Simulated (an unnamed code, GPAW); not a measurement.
# Polarisability and absorbance of two-dimensional CdCl2 (model structure), part 2 of 2

Wanted: the polarisability per area and the absorbance of a CdCl2 (model structure) sheet. The cell was made here by substitution or stacking, whether or not such a phase is known. The cell is first relaxed with the unnamed code.

GPAW 26.7.0; DFT, PBE, plane-wave PAW (GPAW data sets), scalar-relativistic, RPA, optical limit.

So far: Set-up; Relaxation.

## 3. Ground state

First the ground state: is it a metal or has it a gap?

This step: DFT, PBE, plane-wave PAW (GPAW data sets), scalar-relativistic, ground state (GPAW 26.7.0).

The cell differs from the one that the last finished run ended in (c 29.459 → 18.668 Å).

The input, gs.py:

```python
from ase import Atoms
from ase.dft.bandgap import bandgap
from gpaw import GPAW, PW, FermiDirac

atoms = Atoms(['Cd', 'Cl', 'Cl'],
              cell=[[4.074812176300, 0.000000000000, 0.000000000000],
                    [0.000000000000, 4.074812176300, 0.000000000000],
                    [0.000000000000, 0.000000000000, 18.667500000000]],
              scaled_positions=[[1.000000000000, 0.000000000000, 0.500000000000],
                                [0.500000000000, 0.000000000000, 0.578401347100],
                                [1.000000000000, 0.500000000000, 0.421598652900]],
              pbc=[True, True, False])
atoms.calc = GPAW(mode=PW(500), xc='PBE', kpts={'size': (6, 6, 1), 'gamma': True},
                  occupations=FermiDirac(0.05), maxiter=150, txt='gs.txt')
print('energy (eV)', atoms.get_potential_energy())
print('Fermi level (eV)', atoms.calc.get_fermi_level())
print('valence electrons', atoms.calc.get_number_of_electrons())
print('gap (eV)', bandgap(atoms.calc, output=None)[0])
print('direct gap (eV)', bandgap(atoms.calc, direct=True, output=None)[0])
atoms.calc.write('gs.gpw')
```

The run is started by

```console
OMP_NUM_THREADS=1 python gs.py
```

Numbers of over 12 decimals in the logs are rounded to 6 here.

Output:

```text
__  _  _
 | _ |_)|_||  |
 |__||  | ||/\| - 26.7.0

Versions:
  Python: 3.12.14
  ASE:    3.29.0
  Numpy:  2.5.5
  Scipy:  1.18.1
  Libxc:  7.0.0

Input parameters:
  mode=PW(ecut=500.0),
  kpts=MonkhorstPack(size=(6, 6, 1), gamma=True),
  maxiter=150,
  occupations=Occupations(name='fermi-dirac', width=0.05, fixmagmom=False),
  xc=XC(name='PBE')

Diagonalizing LCAO Hamiltonian
Converting LCAO to pw mode
    .---------.
   /|         |
  / |         |
 *  |         |
 |  |         |
 |  |         |
 |  |         |
 |  |         |
 |  |         |
 |  |         |
 |  |         |
 |  |         |
 |  |         |
 |  | Cl      |
 Cd |         |
 |Cl|         |
 |  |         |
 |  |         |
 |  |         |
 |  |         |
 |  |         |
 |  |         |
 |  |         |
 |  .---------.
 | /         /
 |/         /
 *---------*

Atoms  # Å, Bohr magnetons
|   | symbol |        x |        y |         z |    initial magnetic moments |
| 0 |     Cd | 4.074812 | 0.000000 |  9.333750 | ( 0.0000,  0.0000,  0.0000) |
| 1 |     Cl | 2.037406 | 0.000000 | 10.797307 | ( 0.0000,  0.0000,  0.0000) |
| 2 |     Cl | 4.074812 | 2.037406 |  7.870193 | ( 0.0000,  0.0000,  0.0000) |

Unit cell  # Å
| periodic |        x |        y |         z |   lengths |    angles |
|      yes | 4.074812 | 0.000000 |  0.000000 |  4.074812 | 90.000000 |
|      yes | 0.000000 | 4.074812 |  0.000000 |  4.074812 | 90.000000 |
|       no | 0.000000 | 0.000000 | 18.667500 | 18.667500 | 90.000000 |

Number of symmetries: 8
Symmetry operations  # r_c * U_cc + t_c -> r_c
|   | kind |            matrix            |
| 0 |  E   |  1, 0, 0,  0, 1, 0,  0, 0, 1 |
| 1 |  σ   |  1, 0, 0,  0,-1, 0,  0, 0, 1 |
| 2 |  C2  |  0, 1, 0,  1, 0, 0,  0, 0,-1 |
| 3 |  S4  |  0, 1, 0, -1, 0, 0,  0, 0,-1 |
| 4 |  S4  |  0,-1, 0,  1, 0, 0,  0, 0,-1 |
| 5 |  C2  |  0,-1, 0, -1, 0, 0,  0, 0,-1 |
| 6 |  σ   | -1, 0, 0,  0, 1, 0,  0, 0, 1 |
| 7 |  C2  | -1, 0, 0,  0,-1, 0,  0, 0, 1 |

BZ-sampling:
  Number of BZ points: 36
  Number of IBZ points: 10

  Monkhorst-Pack size: [6, 6, 1]
  Monkhorst-Pack shift: [0.083333, 0.083333, 0.0]

K-points  # in reciprocal-cell coordinates
|   |                                coordinates |     weight |
| 0 | (  0.00000000,   0.00000000,   0.00000000) | 0.02777778 |
| 1 | (  0.16666667,   0.00000000,   0.00000000) | 0.11111111 |
| 2 | (  0.16666667,   0.16666667,   0.00000000) | 0.11111111 |
| 3 | (  0.33333333,   0.00000000,   0.00000000) | 0.11111111 |
| 4 | (  0.33333333,   0.16666667,   0.00000000) | 0.22222222 |
| 5 | (  0.33333333,   0.33333333,   0.00000000) | 0.11111111 |
| 6 | (  0.50000000,   0.00000000,   0.00000000) | 0.05555556 |
| 7 | (  0.50000000,   0.16666667,   0.00000000) | 0.11111111 |
| 8 | (  0.50000000,   0.33333333,   0.00000000) | 0.11111111 |
| 9 | (  0.50000000,   0.50000000,   0.00000000) | 0.02777778 |

Plane wave coefficients: 7949
Cutoff: 500.0 eV

Spin-components: 1 (collinear spins)
Bands:           17
Projectors:      16
Spin-degeneracy: 2
Datatype:        complex128

Parallelization:
  kpt:    1
  domain: 1
  band:   1

Density:
  Valence electrons: 26.0
  Components: 1
  Grid points: [24 24 98]
  Charge: 0.0  # |e|

Potential:
  Grid points: [24 24 98]

species:
  Cd:
    name:    Cadmium
    id:
    Z:       48.0
    valence: 12
    core:    36
    charge:  0.0  # [|e|]
    compensation charges:
      type: gauss
      rc: 0.38  # [Å]
      lmax: 2
    cutoffs:
      filter: 2.12  # [Å]
      core: 2.62  # [Å]
    projectors
    | kind |    occ | energy [eV] | rcut [Å] |
    |   5s |  2.000 |      -5.655 |    1.191 |
    |   5p |  0.000 |      -1.186 |    1.228 |
    |   4d | 10.000 |     -11.739 |    1.164 |
    |    s |        |      21.556 |    1.191 |
    |    p |        |      26.026 |    1.228 |
    |    d |        |      15.473 |    1.164 |

    Using partial waves for Cd as LCAO basis

  Cl:
    name:    Chlorine
    id:
    Z:       17.0
    valence: 7
    core:    10
    charge:  0.0  # [|e|]
    compensation charges:
      type: gauss
      rc: 0.25  # [Å]
      lmax: 2
    cutoffs:
      filter: 1.40  # [Å]
      core: 1.49  # [Å]
    projectors
    | kind |    occ | energy [eV] | rcut [Å] |
    |   3s |  2.000 |     -20.689 |    0.794 |
    |   3p |  5.000 |      -8.594 |    0.794 |
    |    s |        |       6.523 |    0.794 |
    |    p |        |      18.617 |    0.794 |
    |    d |        |       0.000 |    0.794 |

    Using partial waves for Cl as LCAO basis

Reference energy: -177283.017128  # eV

eigensolver:
  PPCG
  Converge bands: occupied
  niter=2

density mixing:
  MSR1-Mixer
  Pratt-step length: 0.05
  Maximum mixing coefficient: 0.75
  Old densities: 10
  SVD Regularization: 0.005
  Good broyden scale: 1.0
  Trust region scale: 1.0
  Backstep threshold: 4.0
  History deletion threshold: 6.0
  Fourier metric: weight=20.0, sigma=0.015

occupation numbers:
  Fermi-Dirac:
    width: 0.0500  # eV

poisson solver:
  ecut: 4000.0  # eV

xc functional:
  name: PBE with 2 nearest neighbor stencil

convergence criteria:
- Maximum [total energy] change in last 3 cyles: 0.0005 eV / valence electron
- Maximum integral of absolute [dens]ity change: 0.0001 electrons / valence electron
- Maximum integral of absolute [eigenst]ate change: 4e-08 eV^2 / valence electron
maximum number of iterations: 150

SCF iterations
|iter     |      energy | eigst |  dens |
|iter:   1||   -8.459695 | -0.61 |       |
|iter:   2||   -8.296898 | -1.75 | -1.16 |
|iter:   3||   -7.702531 | -1.11 | -1.20 |
|iter:   4||   -7.693296 | -2.40 | -1.73 |
|iter:   5||   -7.693811c| -3.77 | -2.18 |
|iter:   6||   -7.693828c| -4.42 | -2.79 |
|iter:   7||   -7.693837c| -5.59 | -3.38 |
|iter:   8||   -7.693837c| -7.00 | -4.11c|
|iter:   9||   -7.693837c| -7.54c| -4.47c|

Converged in 9 steps
Energy contributions relative to reference atoms: (reference = -177283.017128)

Energy contributions:
  Kinetic:          20.898445
  Coulomb:         -19.514154
  Zero:              0.052452
  External:          0.000000
  Xc:               -9.130580
  Entropy:          -0.000000
  Spinorbit:         0.000000
  ----------------------------
  Free energy:      -7.693837
  Extrapolated:     -7.693837

dipole moment: (-28.556626, -28.556626, -0.000022)  # |e|*Ang

Fermi level: -3.690
Eigenvalues  # (at kpt = [0.000, 0.000, 0.000])
| band index |      eig [eV] | occ [0-2] |
|          0 |       -18.807 |     2.000 |
|        ... |               |           |
|          5 |       -11.841 |     2.000 |
|          6 |       -11.653 |     2.000 |
|          7 |        -7.820 |     2.000 |
|          8 |        -6.658 |     2.000 |
|          9 |        -6.658 |     2.000 |
|         10 |        -5.995 |     2.000 |
|         11 |        -5.717 |     2.000 |
|         12 |        -5.717 |     2.000 |
|         13 |        -2.079 |     0.000 |
|         14 |         0.283 |     0.000 |
|         15 |         1.869 |     0.000 |
|         16 |         2.058 |     0.000 |

Gap: 3.638 eV
Transition (v -> c):
  (s=0, k=0, n=12, [0.00, 0.00, 0.00]) -> (s=0, k=0, n=13, [0.00, 0.00, 0.00])
No difference between direct/indirect transitions
vacuum-level: 2.241  # V

--- standard output ---
energy (eV) -7.693837
Fermi level (eV) -3.690208
valence electrons 26.0
gap (eV) 3.638121
direct gap (eV) 3.638121
```

Numbers from this step:

* energy: -7.694 eV
* Fermi energy: -3.690 eV
* gap on the k-mesh: 3.638 eV
* direct gap on the mesh: 3.638 eV
* electrons: 26

There is a gap, 3.64 eV on this mesh (points off the mesh can give less), so no carriers' term is needed.

## 4. Bands for the response

At the fixed density, many empty bands are solved on the mesh of the response, since the spectrum sums over them.

This step: DFT, PBE, plane-wave PAW (GPAW data sets), scalar-relativistic, bands at fixed density (GPAW 26.7.0).

The input, nscf.py:

```python
from ase.dft.bandgap import bandgap
from gpaw import GPAW, FermiDirac

calc = GPAW('gs.gpw').fixed_density(kpts={'size': (14, 14, 1), 'gamma': True}, nbands=65, convergence={'bands': 59},
                                    occupations=FermiDirac(0.001), txt='nscf.txt')
print('gap (eV)', bandgap(calc, output=None)[0])
print('direct gap (eV)', bandgap(calc, direct=True, output=None)[0])
print('top band over the Fermi level (eV)', min(calc.get_eigenvalues(kpt=k)[58] for k in range(len(calc.get_ibz_k_points()))) - calc.get_fermi_level())
calc.write('full.gpw', mode='all')
```

The run is started by

```console
OMP_NUM_THREADS=1 python nscf.py
```

Output:

```text
Diagonalizing LCAO Hamiltonian
Converting LCAO to pw mode
convergence criteria:
- Maximum integral of absolute [eigenst]ate change: 4e-08 eV^2 / valence electron
maximum number of iterations: 150

SCF iterations
|iter     |      energy | eigst |  dens |
|iter:   1||             | +3.67 |       |
|iter:   2||             | +2.24 |       |
|iter:   3||             | +1.27 |       |
|iter:   4||             | +0.11 |       |
|iter:   5||             | -0.92 |       |
|iter:   6||             | -1.73 |       |
|iter:   7||             | -2.48 |       |
|iter:   8||             | -3.16 |       |
|iter:   9||             | -3.83 |       |
|iter:  10||             | -4.45 |       |
|iter:  11||             | -5.08 |       |
|iter:  12||             | -5.66 |       |
|iter:  13||             | -6.27 |       |
|iter:  14||             | -6.78 |       |
|iter:  15||             | -7.24 |       |
|iter:  16||             | -7.53c|       |
SCF steps: 16
  __  _  _
 | _ |_)|_||  |
 |__||  | ||/\| - 26.7.0

Versions:
  Python: 3.12.14
  ASE:    3.29.0
  Numpy:  2.5.5
  Scipy:  1.18.1
  Libxc:  7.0.0

Input parameters:
  mode=PW(ecut=500.0),
  convergence={'bands': 59},
  gpts=array([24, 24, 98]),
  kpts=MonkhorstPack(size=(14, 14, 1), gamma=True),
  maxiter=150,
  nbands=65,
  occupations=Occupations(name='fermi-dirac', width=0.001, fixmagmom=False),
  parallel={},
  xc=XC(name='PBE')

--- standard output ---
gap (eV) 3.638121
direct gap (eV) 3.638121
top band over the Fermi level (eV) 18.200078
```

## 5. Dielectric function, RPA

Local fields let the induced charge screen the field inside the cell, which as a rule lowers ε, most along directions where the density is uneven.

This step: DFT, PBE, plane-wave PAW (GPAW data sets), scalar-relativistic, RPA, optical limit (GPAW 26.7.0).

The input, df.py:

```python
from gpaw.response.df import DielectricFunction

df = DielectricFunction('full.gpw', frequencies={'type': 'nonlinear', 'domega0': 0.03, 'omega2': 8},
                        ecut=60,
                        eta=0.15,
                        nbands=59,
                        truncation='2D',
                        txt='df.txt')
for direction in ['x', 'z']:
    df.get_polarizability(xc='RPA', direction=direction, filename=f'df_{direction}.csv')
```

The run is started by

```console
OMP_NUM_THREADS=1 python df.py
```

Output:

```text
Using integrator: PointIntegrator
NonLinearFrequencyDescriptor(from 0.000 to 34.796 eV, 415 points)
Nonperiodic BCs:  [False False  True]
Using integrator: PointIntegrator
NonLinearFrequencyDescriptor(from 0.000 to 34.796 eV, 415 points)
Nonperiodic BCs:  [False False  True]

Calculating chi0 body with:
    Ground state adapter containing:
    Number of spins: 1
    Number of kpoints: 196
    Number of irreducible kpoints: 36
    Number of completely occupied states: 13
    Number of partially occupied states: 13

    Linear response parametrization:
    q_c: [0.0, 0.0, 0.0]
    Number of frequency points: 415
    Planewave cutoff: 60.0
    Number of bands: 59
    Number of planewaves: 331
    Broadening (eta): 0.15

Integrating chi0 body.

Symmetries of q_c:
    Direct symmetries (Uq -> q): 8
    Indirect symmetries (TUq -> q): 8
In total 16 allowed symmetries.

36 groups of equivalent kpoints. 81.632653% reduction.

Integral kind: spectral function

Calculating chi0 optical extensions with:
    Ground state adapter containing:
    Number of spins: 1
    Number of kpoints: 196
    Number of irreducible kpoints: 36
    Number of completely occupied states: 13
    Number of partially occupied states: 13

    Linear response parametrization:
    Number of frequency points: 415
    Planewave cutoff: 60.0
    Number of bands: 59
    Number of planewaves: 331
    Broadening (eta): 0.15
Integrating chi0 head and wings.

Symmetries of q_c:
    Direct symmetries (Uq -> q): 8
    Indirect symmetries (TUq -> q): 8
In total 16 allowed symmetries.

36 groups of equivalent kpoints. 81.632653% reduction.

Integral kind: spectral function wings
```

This step gave:

```
static polarisability along x : 0.7977 Å
strongest absorbance peak     : 8.181 eV
peak absorbance               : 6.245 %
```

The absorbance of the free sheet, E ∥ x has structure finer than the step of the table below, so its rows give means over 0.5 eV, whole bins alone (the curve runs from 0 to 15.0 eV). Peaks (eV: height): 5.51: 4.14, 8.21: 6.22, 11.03: 6.18.

Values under the direct gap are tails of Lorentzian lines. The absorbance of the free sheet, E ∥ x by photon energy; means over each step:

photon energy (eV), absorbance of the free sheet, E ∥ x (%) and a bar:
```
      0.5       0.00 
      1.0       0.00 
      1.5       0.01 
      2.0       0.02 
      2.5       0.04 
      3.0       0.09 
      3.5       0.43 ##
      4.0       1.24 ######
      4.5       1.65 ########
      5.0       2.44 ############
      5.5       3.75 ###################
      6.0       2.77 ##############
      6.5       2.57 #############
      7.0       3.29 ################
      7.5       3.37 #################
      8.0       5.37 ###########################
      8.5       5.13 ##########################
      9.0       4.87 ########################
      9.5       4.36 ######################
     10.0       5.13 ##########################
     10.5       5.50 ###########################
     11.0       6.02 ##############################
     11.5       5.30 ##########################
     12.0       4.39 ######################
     12.5       4.49 ######################
     13.0       4.63 #######################
     13.5       4.12 #####################
     14.0       3.78 ###################
     14.5       3.07 ###############
```

The Im polarisability per area has structure finer than the step of the table below, so its rows give means over 0.5 eV, whole bins alone (the curve runs from 0 to 15.0 eV). Peaks (eV: height): E ∥ x 5.47: 1.24, 7.04: 0.839, 8.15: 1.28, 10.95: 0.942; E ∥ z 6.07: 0.0805, 11.71: 0.257, 13.00: 0.368.

Values under the direct gap are tails of Lorentzian lines. The Im polarisability per area by photon energy; means over each step:

```csv
photon energy (eV),E ∥ x (Å),E ∥ z (Å)
0.5,0.00259,2.5e-4
1.0,0.00548,5.2e-4
1.5,0.00911,8.3e-4
2.0,0.0143,0.00119
2.5,0.0234,0.00169
3.0,0.0455,0.00249
3.5,0.191,0.00464
4.0,0.492,0.0170
4.5,0.585,0.0304
5.0,0.783,0.0384
5.5,1.11,0.0606
6.0,0.749,0.0746
6.5,0.637,0.0677
7.0,0.763,0.0399
7.5,0.729,0.0349
8.0,1.11,0.0699
8.5,1.00,0.103
9.0,0.895,0.106
9.5,0.754,0.141
10.0,0.850,0.132
10.5,0.871,0.158
11.0,0.915,0.201
11.5,0.767,0.231
12.0,0.601,0.222
12.5,0.591,0.256
13.0,0.588,0.355
13.5,0.500,0.353
14.0,0.441,0.343
14.5,0.344,0.307
```

Table of Re polarisability per area by photon energy:

```csv
photon energy (eV),E ∥ x (Å),E ∥ z (Å)
0.0,0.798,0.273
0.5,0.802,0.274
1.0,0.815,0.275
1.5,0.839,0.277
2.0,0.877,0.281
2.5,0.937,0.285
3.0,1.04,0.292
3.5,1.26,0.303
4.0,1.17,0.318
4.5,1.13,0.317
5.0,1.12,0.323
5.5,0.669,0.327
6.0,0.449,0.315
6.5,0.605,0.292
7.0,0.605,0.296
7.5,0.710,0.339
8.0,0.669,0.378
8.5,0.190,0.362
9.0,0.118,0.366
9.5,0.172,0.356
10.0,0.252,0.357
10.5,0.0700,0.406
11.0,-0.0567,0.372
11.5,-0.251,0.384
12.0,-0.191,0.339
12.5,-0.133,0.412
13.0,-0.209,0.351
13.5,-0.230,0.296
14.0,-0.274,0.235
14.5,-0.206,0.209
```

## 6. Results

```
static polarisability along x : 0.798 Å
strongest absorbance peak     : 8.18 eV
peak absorbance               : 6.24 %
```

In words: At this level (PBE, RPA) the CdCl2 sheet has a static in-plane polarisability of 0.80 Å and absorbs 0.0 % of green light at normal incidence. In the base run the highest peak of the absorbance is 6.2 % of normally incident light, at 8.18 eV (E ∥ x, up to 15 eV). On the mesh the gap is 3.64 eV and the least direct gap 3.64 eV. Excitons and phonon-assisted transitions are missing; PBE gaps are as a rule too small, which pulls the onset down and the polarisability up. The sum runs over mesh points, so small or evenly spaced maxima can still be ripples of the mesh. GPAW gives the polarisability directly, with the Coulomb interaction cut off across the sheet. In this version of GPAW the matrix elements of the optical limit are incomplete, which can lower ε − 1 by up to a tenth where first-row anions or d states rule, and shift it by more in d metals. Besides steps told in other documents, this task had 1 run with a known fault of program or setting; those not told in a step above aren't shown.

[Machine, clock and banner lines and Python warnings are left out of the logs.]

[Logs are printed without paths, hosts, clocks, repeated set-up lines and the standing remarks that a program may print on its own settings, such as how far it seeks lower states.]

[Hosts, paths, dates, database ids (printed as entryN), source tags and the programs' standing remarks are cut or masked in the printed files.]
